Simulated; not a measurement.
Records of electronic-structure calculations.

**λ, α²F and ρ(T) of YNiC2 (Amm2)**

It takes space group Amm2 (No. 38, orthorhombic). The conventional cell has a = 3.562 Å, b = 4.480 Å, c = 5.926 Å, α = 90.00°, β = 90.00°, γ = 90.00°. Y has 8 C at 2.61 to 2.65 Å and 6 Ni at 2.91 to 2.94 Å nearest. Nearest to Ni lie 4 C at 1.91 to 1.97 Å and 6 Y at 2.91 to 2.94 Å. Nearest to C lie 1 C at 1.37 Å and 2 Ni at 1.91 to 1.97 Å and 4 Y at 2.61 to 2.65 Å. Farther neighbours are not listed.

| Property | Result |
| --- | --- |
| method | DFT PBEsol, scalar-relativistic, plane waves, PAW; PAW set soft_1 |
| program | unnamed code |
| settings of one run | cutoff 420 eV, 4×4×4 k-mesh, Methfessel-Paxton occupations, smearing width 0.2 eV, 8×8×8 scattering mesh, electron occupations off, 2×2×2 q-mesh, PAW set soft 1 |
| cost | 6 runs, 4.3 min in all on 8 threads of Arm Neoverse V1, shared host (the runs of this entry) |
| notes | This run has no spin polarisation, although Ni can carry a moment. The resistivity is not converged: the component that moves most changes by 37 % between the two finest meshes at 300 K. A finer rung stopped at an imaginary mode of its scattering step, so the stability of the lattice, and with it these numbers, is not settled. At 800 K the mean free path from ρℓ/ρ falls to about 1.2 nm in the direction where it is shortest, a few atomic spacings, where real metals begin to saturate below the Boltzmann values. In the run quoted no mode is imaginary at the wavevectors of the 2×2×2 mesh; another run of the session found or stopped at an imaginary mode. Only scattering by harmonic phonons counts; impurities, grain boundaries and thermal expansion are left out. |
| run | PBEsol, q 2×2×2, k 4×4×4, scattering 8×8×8 |
| coupling constant λ | 0.460 |
| log mean phonon energy ħω_log | 28.9 meV |
| states at the Fermi level | 0.600 states/eV/spin/cell |
| resistivity at 300 K | 27.8, 84.8, 76.2 μΩ cm (xx, yy, zz) |
| Drude plasma energy | 4.44, 2.37, 2.41 eV (xx, yy, zz) |
| resistivity times mean free path | 10.3, 35.4, 33.6 × 10⁻¹⁶ Ω m² (xx, yy, zz) |
| Hall coefficient at 300 K | 391, 12, 24 (field along x, y, z) × 10⁻¹¹ m³/C |
| change between its two finest scattering meshes | λ 15 %, resistivity at 300 K 37 % |
| time of that run | 56 s |

On the last rung that gave a resistivity at the base settings (q 2×2×2, k 4×4×4, scattering 8×8×8), YNiC2 (Amm2) has λ = 0.46 and a phonon-limited resistivity of 62.9 μΩ cm at 300 K. The Sommerfeld coefficient follows from γ = (π²/3) k_B² N(E_F)(1 + λ) with both spins counted, 4.13 with the factor and 2.83 without (mJ/(mol K²), run with q 2×2×2, k 4×4×4, scattering 8×8×8).

[Hosts, paths, dates, database ids (printed as entryN), source tags and the programs' standing remarks are cut or masked in the printed files.]
